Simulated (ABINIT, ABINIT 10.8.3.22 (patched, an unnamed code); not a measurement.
# RbBr (Pm-3m): G0W0 on several meshes in ABINIT

Wanted: mesh dependence and cost of G0W0 for RbBr (Pm-3m).

Main program and level: ABINIT 10.8.3.22 (patched build); LDA and many-body steps on it, plane waves.

## (1) Starting point

It takes space group Pm-3m (No. 221, cubic). Conventional cell: a = 4.126 Å, b = 4.126 Å, c = 4.126 Å, α = 90.00°, β = 90.00°, γ = 90.00°. Rb has 8 Br at 3.57 Å nearest. Br has 8 Rb at 3.57 Å nearest. Farther neighbours and most contacts between anions are not listed.

The cell and positions are those that the Materials Project relaxed with its own functionals (PBE, PBE+U or r2SCAN), kept fixed. This is not the form that RbBr usually takes at ambient conditions.

## (2) Empty states on the mesh, 4×4×4 mesh, 134 bands

This step: ABINIT 10.8.3.22 (patched build); DFT, LDA, plane waves, norm-conserving pseudopotentials.

The sums over transitions need many empty states on a uniform mesh; this step solves for them.

File run.abi:

```
acell 3*1.0 Angstrom
rprim 
  4.126077300000 0.000000000000 0.000000000000
  0.000000000000 4.126077300000 0.000000000000
  0.000000000000 0.000000000000 4.126077300000
ntypat 2
znucl 37 35
natom 2
typat 1 2
xred 
  0.000000000000 0.000000000000 0.000000000000
  0.500000000000 0.500000000000 0.500000000000
pp_dirpath "pseudos"
pseudos "Rb.upf, Br.upf"
ecut 18
ngkpt 4 4 4
nshiftk 1
shiftk 0 0 0
kptopt 1
chksymbreak 0
iscf -2
irdden 1
istwfk *1
nband 134
nbdbuf 12
tolwfr 1e-09
nstep 60
prtvol 0
indata_prefix "in"
outdata_prefix "out"
tmpdata_prefix "tmp"
```

Command:

```console
abinit run.abi > log
```

Numbers of over 12 decimals in the logs are rounded to 6 here.

What it wrote:

```text
.Version 10.8.3.22 of ABINIT. v10.8.2 released Aug 2026.

 Symmetries : space group Pm -3 m (#221); Bravais cP (primitive cubic)
[... echo of the input left out ...]
== DATASET  1 ==================================================================
-   mpi_nproc: 1, omp_nthreads: -1 (-1 if OMP is not activated)

--- !DatasetInfo
iteration_state: {dtset: 1, }
dimensions: {natom: 2, nkpt: 10, mband: 134, nsppol: 1, nspinor: 1, nspden: 1, mpw: 1750, }
cutoff_energies: {ecut:  18.0, pawecutdg:  -1.0, }
[...]
2.70984    2.71176    2.71176    2.71176    2.71552    2.71552    2.71552    2.77437
   2.77437    2.77437    2.78240    2.78240    2.78240    2.79015    2.79015    2.86293
   2.98384    2.98512    2.98745    2.99216    2.99303    2.99443
 prteigrs : prtvol=0 or 1, do not print more k-points.

== END DATASET(S) ==============================================================
================================================================================

 -outvars: echo values of variables after computation  --------
            nband         134
             nkpt          10
          spgroup         221
 [... the other variables as echoed above ...]

 Calculation completed.
```

The job ended after 62 s (1 MPI rank of Arm Neoverse V2, shared host; peak memory 0.09 GiB).

Numbers from this step:

```
gap                                                           : 3.673 eV
k of the valence top                                          : 0.5, 0.5, 0
k of the conduction bottom                                    : 0, 0, 0
least direct gap                                              : 3.832 eV
k points computed                                             : 10
lowest point of the top converged band, above the valence top : 72.8661 eV
```

On this mesh the gap is 3.673 eV.

The density comes from a self-consistent run that is not shown.

## (3) Screening, 4×4×4 mesh, 54 bands, screening to 114.3 eV

The RPA dielectric matrix is built and inverted for each q.

This step: RPA screening on LDA, plane waves, norm-conserving pseudopotentials.

Changes to run.abi since step 2:

```diff
@@ -20,10 +20,11 @@
 chksymbreak 0
-iscf -2
-irdden 1
 istwfk *1
-nband 134
-nbdbuf 12
-tolwfr 1e-09
-nstep 60
-prtvol 0
+occopt 1
+irdwfk 1
+optdriver 3
+nband 54
+ecuteps 4.2
+inclvkb 2
+awtr 1
+symchi 1
 indata_prefix "in"
```

Command:

```console
abinit run.abi > log
```

What it wrote:

```text
.Version 10.8.3.22 of ABINIT. v10.8.2 released Aug 2026.

 Symmetries : space group Pm -3 m (#221); Bravais cP (primitive cubic)
[... echo of the input left out ...]
== DATASET  1 ==================================================================
-   mpi_nproc: 1, omp_nthreads: -1 (-1 if OMP is not activated)

--- !DatasetInfo
iteration_state: {dtset: 1, }
dimensions: {natom: 2, nkpt: 10, mband: 54, nsppol: 1, nspinor: 1, nspden: 1, mpw: 1750, }
cutoff_energies: {ecut:  18.0, pawecutdg:  -1.0, }
electrons: {nelect:   1.60000000E+01, charge:   0.00000000E+00, occopt:   1.00000000E+00, tsmear:   1.00000000E-02, }

 SCREENING: Calculation of the susceptibility and dielectric matrices

 Based on a program developped by R.W. Godby, V. Olevano, G. Onida, and L. Reining.
 Incorporated in ABINIT by V. Olevano, G.-M. Rignanese, and M. Torrent.
.Using double precision arithmetic ; gwpc =  8

[... cell and pseudopotentials left out ...]
--------------------------------------------------------------------------------

 ==== K-mesh for the wavefunctions ====
 Number of points in the irreducible wedge :    10
[... list of points left out ...]
 Together with 48 symmetry operations and time-reversal symmetry
 yields    64 points in the full Brillouin Zone.

 ==== Q-mesh for the screening function ====
 Number of points in the irreducible wedge :    10
[... list of points left out ...]
 Together with 48 symmetry operations and time-reversal symmetry
 yields    64 points in the full Brillouin Zone.

 setmesh: FFT mesh size selected  =    24x   24x   24
          total number of points  =        13824

 vcoul_init : cutoff-mode = AUXILIARY_FUNCTION
 q-points for optical limit:   1
     1)      0.000010    0.000020    0.000030

- screening: taking advantage of time-reversal symmetry
- Maximum band index for partially occupied states nbvw = 8
- Remaining bands to be divided among processors   nbcw = 46
- Number of bands treated by each node ~46

 Number of electrons calculated from density =   16.0000; Expected =   16.0000
 average of density, n =  0.033753
 r_s =    1.9196
 omega_plasma =   17.7219 [eV]

 calculating chi0 at frequencies [eV] :
  1    0.000000E+00    0.000000E+00
  2    0.000000E+00    1.772194E+01

--------------------------------------------------------------------------------
  q-point number  1        q = ( 0.000000, 0.000000, 0.000000) [r.l.u.]
--------------------------------------------------------------------------------
[... chi0 elements left out ...]
 For q-point:  0.000010 0.000020 0.000030
  dielectric constant =   2.8544
  dielectric constant without local fields =   3.3887

  Average fulfillment of the sum rule on Im[epsilon] for q-point    1 :     68.51  [%]
[... wings left out ...]
  q-point number  2        q = ( 0.250000, 0.000000, 0.000000) [r.l.u.]
--------------------------------------------------------------------------------
[... chi0 elements left out ...]
  Average fulfillment of the sum rule on Im[epsilon] for q-point    2 :     86.91  [%]

 [... 8 further q-points ...]
```

Run time: 24 s. Hardware: 1 MPI rank; peak memory 0.19 GiB.

Numbers from this step:

- ε∞ with local fields, on this mesh, along the program's q direction: 2.854
- the same without local fields: 3.389
- plasma frequency: 17.72 eV
- plane waves in the screening matrix: 179

Local fields lower ε∞ by 16 %. On a Γ-centred mesh this coarse the value itself is usually too large, while a short band sum pulls it down.

## (4) 4×4×4

The self-energy is evaluated for the states that the input lists, and the levels follow from it, in one-shot runs by the linearised quasiparticle equation.

This step: G0W0 on LDA, plane waves, norm-conserving pseudopotentials.

Changes to run.abi since step 3:

```diff
@@ -23,8 +23,17 @@
 irdwfk 1
-optdriver 3
+optdriver 4
 nband 54
+gwcalctyp 0
+ecutsigx 18
+symsigma 1
+nkptgw 2
+kptgw 
+  0.5000000000 0.5000000000 0.0000000000
+  0.0000000000 0.0000000000 0.0000000000
+bdgw 
+  6 10
+  6 11
 ecuteps 4.2
-inclvkb 2
-awtr 1
-symchi 1
+irdscr 1
+ppmodel 1
 indata_prefix "in"
```

Command:

```console
abinit run.abi > log
```

What it wrote:

```text
.Version 10.8.3.22 of ABINIT. v10.8.2 released Aug 2026.

 Symmetries : space group Pm -3 m (#221); Bravais cP (primitive cubic)
[... echo of the input left out ...]
== DATASET  1 ==================================================================
-   mpi_nproc: 1, omp_nthreads: -1 (-1 if OMP is not activated)

--- !DatasetInfo
iteration_state: {dtset: 1, }
dimensions: {natom: 2, nkpt: 10, mband: 54, nsppol: 1, nspinor: 1, nspden: 1, mpw: 1750, }
cutoff_energies: {ecut:  18.0, pawecutdg:  -1.0, }
electrons: {nelect:   1.60000000E+01, charge:   0.00000000E+00, occopt:   1.00000000E+00, tsmear:   1.00000000E-02, }

 SIGMA: Calculation of the GW corrections

 Based on a program developped by R.W. Godby, V. Olevano, G. Onida, and L. Reining.
 Incorporated in ABINIT by V. Olevano, G.-M. Rignanese, and M. Torrent.
.Using double precision arithmetic ; gwpc =  8

[... cell and pseudopotentials left out ...]
--------------------------------------------------------------------------------

 ==== K-mesh for the wavefunctions ====
 Number of points in the irreducible wedge :    10
[... list of points left out ...]
 Together with 48 symmetry operations and time-reversal symmetry
 yields    64 points in the full Brillouin Zone.

 ==== Q-mesh for screening function ====
 Number of points in the irreducible wedge :    10
[... list of points left out ...]
 Together with 48 symmetry operations and time-reversal symmetry
 yields    64 points in the full Brillouin Zone.

 vcoul_init : cutoff-mode = AUXILIARY_FUNCTION
 q-points for optical limit:   1
     1)      0.000010    0.000020    0.000030
 setmesh: FFT mesh size selected  =    30x   30x   30
          total number of points  =        27000

 Number of electrons calculated from density =   16.0000; Expected =   16.0000
 average of density, n =  0.033753
 r_s =    1.9196
 omega_plasma =   17.7219 [eV]

 === KS Band Gaps ===
  >>>> For spin  1
   Minimum direct gap =   3.8318 [eV], located at k-point      :   0.0000  0.0000  0.0000
   Fundamental gap    =   3.6730 [eV], Top of valence bands at :   0.5000  0.5000  0.0000
                                       Bottom of conduction at :   0.0000  0.0000  0.0000
 SIGMA fundamental parameters:
 PLASMON POLE MODEL  1
 number of plane-waves for SigmaX                 1743
 number of plane-waves for SigmaC and W            179
 number of plane-waves for wavefunctions          1743
 number of bands                                    54
 number of independent spin polarizations            1
 number of spinorial components                      1
 number of k-points in IBZ                          10
 number of q-points in IBZ                          10
 number of symmetry operations                      48
 number of k-points in BZ                           64
 number of q-points in BZ                           64
 number of frequencies for dSigma/dE                 9
 frequency step for dSigma/dE [eV]                0.25
 number of omega for Sigma on real axis              0
 max omega for Sigma on real axis  [eV]           0.00
 zcut for avoiding poles [eV]                     0.10

 EPSILON^-1 parameters (SCR file):
 dimension of the eps^-1 matrix on file            179
 dimension of the eps^-1 matrix used               179
 number of plane-waves for wavefunctions          1743
 number of bands                                    54
 number of q-points in IBZ                          10
 number of frequencies                               2
 number of real frequencies                          1
 number of imag frequencies                          1

 matrix elements of self-energy operator (all in [eV])

 Perturbative Calculation

--- !SelfEnergy_ee
iteration_state: {dtset: 1, }
kpoint     : [   0.500,    0.500,    0.000, ]
spin       : 1
KS_gap     :    4.993
QP_gap     :    7.559
Delta_QP_KS:    2.566
data: !SigmaeeData |
     Band     E0 <VxcDFT>   SigX SigC(E0)      Z dSigC/dE  Sig(E)    E-E0       E
        6  -1.140 -12.018 -16.113   2.385   0.804  -0.244 -13.393  -1.375  -2.515
        7  -1.140 -12.018 -16.113   2.385   0.804  -0.244 -13.393  -1.375  -2.515
        8  -0.062 -12.756 -16.559   2.273   0.808  -0.238 -13.992  -1.236  -1.298
        9   4.931  -7.756  -3.282  -2.923   0.857  -0.166  -6.426   1.330   6.262
       10   5.895  -8.394  -3.752  -2.903   0.855  -0.170  -6.907   1.486   7.381

--- !SelfEnergy_ee
iteration_state: {dtset: 1, }
kpoint     : [   0.000,    0.000,    0.000, ]
spin       : 1
KS_gap     :    3.832
QP_gap     :    6.298
Delta_QP_KS:    2.466
data: !SigmaeeData |
     Band     E0 <VxcDFT>   SigX SigC(E0)      Z dSigC/dE  Sig(E)    E-E0       E
        6  -0.221 -12.661 -16.491   2.278   0.808  -0.238 -13.915  -1.253  -1.474
        7  -0.221 -12.661 -16.491   2.278   0.808  -0.238 -13.915  -1.253  -1.474
        8  -0.221 -12.661 -16.491   2.278   0.808  -0.238 -13.915  -1.253  -1.474
        9   3.611  -7.954  -3.630  -2.909   0.857  -0.167  -6.742   1.213   4.824
       10   5.256  -7.801  -3.306  -2.870   0.857  -0.167  -6.408   1.392   6.649
       11   5.256  -7.801  -3.306  -2.870   0.857  -0.167  -6.408   1.392   6.649

== END DATASET(S) ==============================================================
================================================================================

 -outvars: echo values of variables after computation  --------
           etotal      0.0000000000E+00
            nband          54
             nkpt          10
          spgroup         221
 [... the other variables as echoed above ...]

 Calculation completed.
```

Run time: 12 s. Hardware: 1 MPI rank; peak memory 0.21 GiB.

This step gave:

| Property | Result |
| --- | --- |
| G0W0 gap on the points computed | 6.122 eV |
| starting gap on the mesh | 3.673 eV |
| k of the valence top | 0.5, 0.5, 0 |
| k of the conduction bottom | 0, 0, 0 |
| Z at the valence top | 0.808 |
| Z at the conduction bottom | 0.857 |
| least direct G0W0 gap on the computed points | 6.298 eV |

The gap on the mesh goes from 3.67 eV to 6.12 eV, a correction of +2.45 eV.

## (5) Empty states on the mesh, 2×2×2 mesh, 58 bands

This step: DFT, LDA, plane waves, norm-conserving pseudopotentials.

Changes to run.abi since step 4:

```diff
@@ -15,3 +15,3 @@
 ecut 18
-ngkpt 4 4 4
+ngkpt 2 2 2
 nshiftk 1
@@ -20,20 +20,10 @@
 chksymbreak 0
+iscf -2
+irdden 1
 istwfk *1
-occopt 1
-irdwfk 1
-optdriver 4
-nband 54
-gwcalctyp 0
-ecutsigx 18
-symsigma 1
-nkptgw 2
-kptgw 
-  0.5000000000 0.5000000000 0.0000000000
-  0.0000000000 0.0000000000 0.0000000000
-bdgw 
-  6 10
-  6 11
-ecuteps 4.2
-irdscr 1
-ppmodel 1
+nband 58
+nbdbuf 4
+tolwfr 1e-09
+nstep 60
+prtvol 0
 indata_prefix "in"
```

Command:

```console
abinit run.abi > log
```

What it wrote:

```text
.Version 10.8.3.22 of ABINIT. v10.8.2 released Aug 2026.

 Symmetries : space group Pm -3 m (#221); Bravais cP (primitive cubic)
[... echo of the input left out ...]
== DATASET  1 ==================================================================
-   mpi_nproc: 1, omp_nthreads: -1 (-1 if OMP is not activated)

--- !DatasetInfo
iteration_state: {dtset: 1, }
dimensions: {natom: 2, nkpt: 4, mband: 58, nsppol: 1, nspinor: 1, nspden: 1, mpw: 1750, }
cutoff_energies: {ecut:  18.0, pawecutdg:  -1.0, }
[...]
1.20032    1.30568    1.30568    1.30568    1.34454    1.34454    1.34454    1.35820
   1.37094    1.37094    1.37094    1.43318    1.43318    1.43318    1.49333    1.49334
   1.49345    1.49886
 prteigrs : prtvol=0 or 1, do not print more k-points.

== END DATASET(S) ==============================================================
================================================================================

 -outvars: echo values of variables after computation  --------
            nband          58
             nkpt           4
          spgroup         221
 [... the other variables as echoed above ...]

 Calculation completed.
```

Wall time 7.6 s (1 MPI rank); peak memory 0.06 GiB.

Numbers from this step:

- gap: 3.673 eV
- k of the valence top: 0.5, 0.5, 0
- k of the conduction bottom: 0, 0, 0
- least direct gap: 3.832 eV
- k points computed: 4
- lowest point of the top converged band, above the valence top: 37.20 eV

On this mesh the gap is 3.673 eV.

[end of part 1 of 2]

[Paths, hosts, dates, memory and timing lines, banners, echoed tables and standing remarks are left out of the program output.]

[Logs are printed without paths, hosts, clocks, repeated set-up lines and the standing remarks that a program may print on its own settings, such as how far it seeks lower states.]

[Runs of the session that timed out or met a known fault of the program may be left out.]

[Hosts, paths, dates, database ids (printed as entryN), source tags and the programs' standing remarks are cut or masked in the printed files.]

[G0W0 gaps are taken among the corrected bands and points alone; a level outside them can change the order at an edge.]

[Where the unnamed code stands beside ABINIT at settings called matched, ABINIT's density can come from a denser mesh and the files from another edition; pairs whose starting gaps differed by over 0.03 eV were left out, so agreement reads better than it is.]
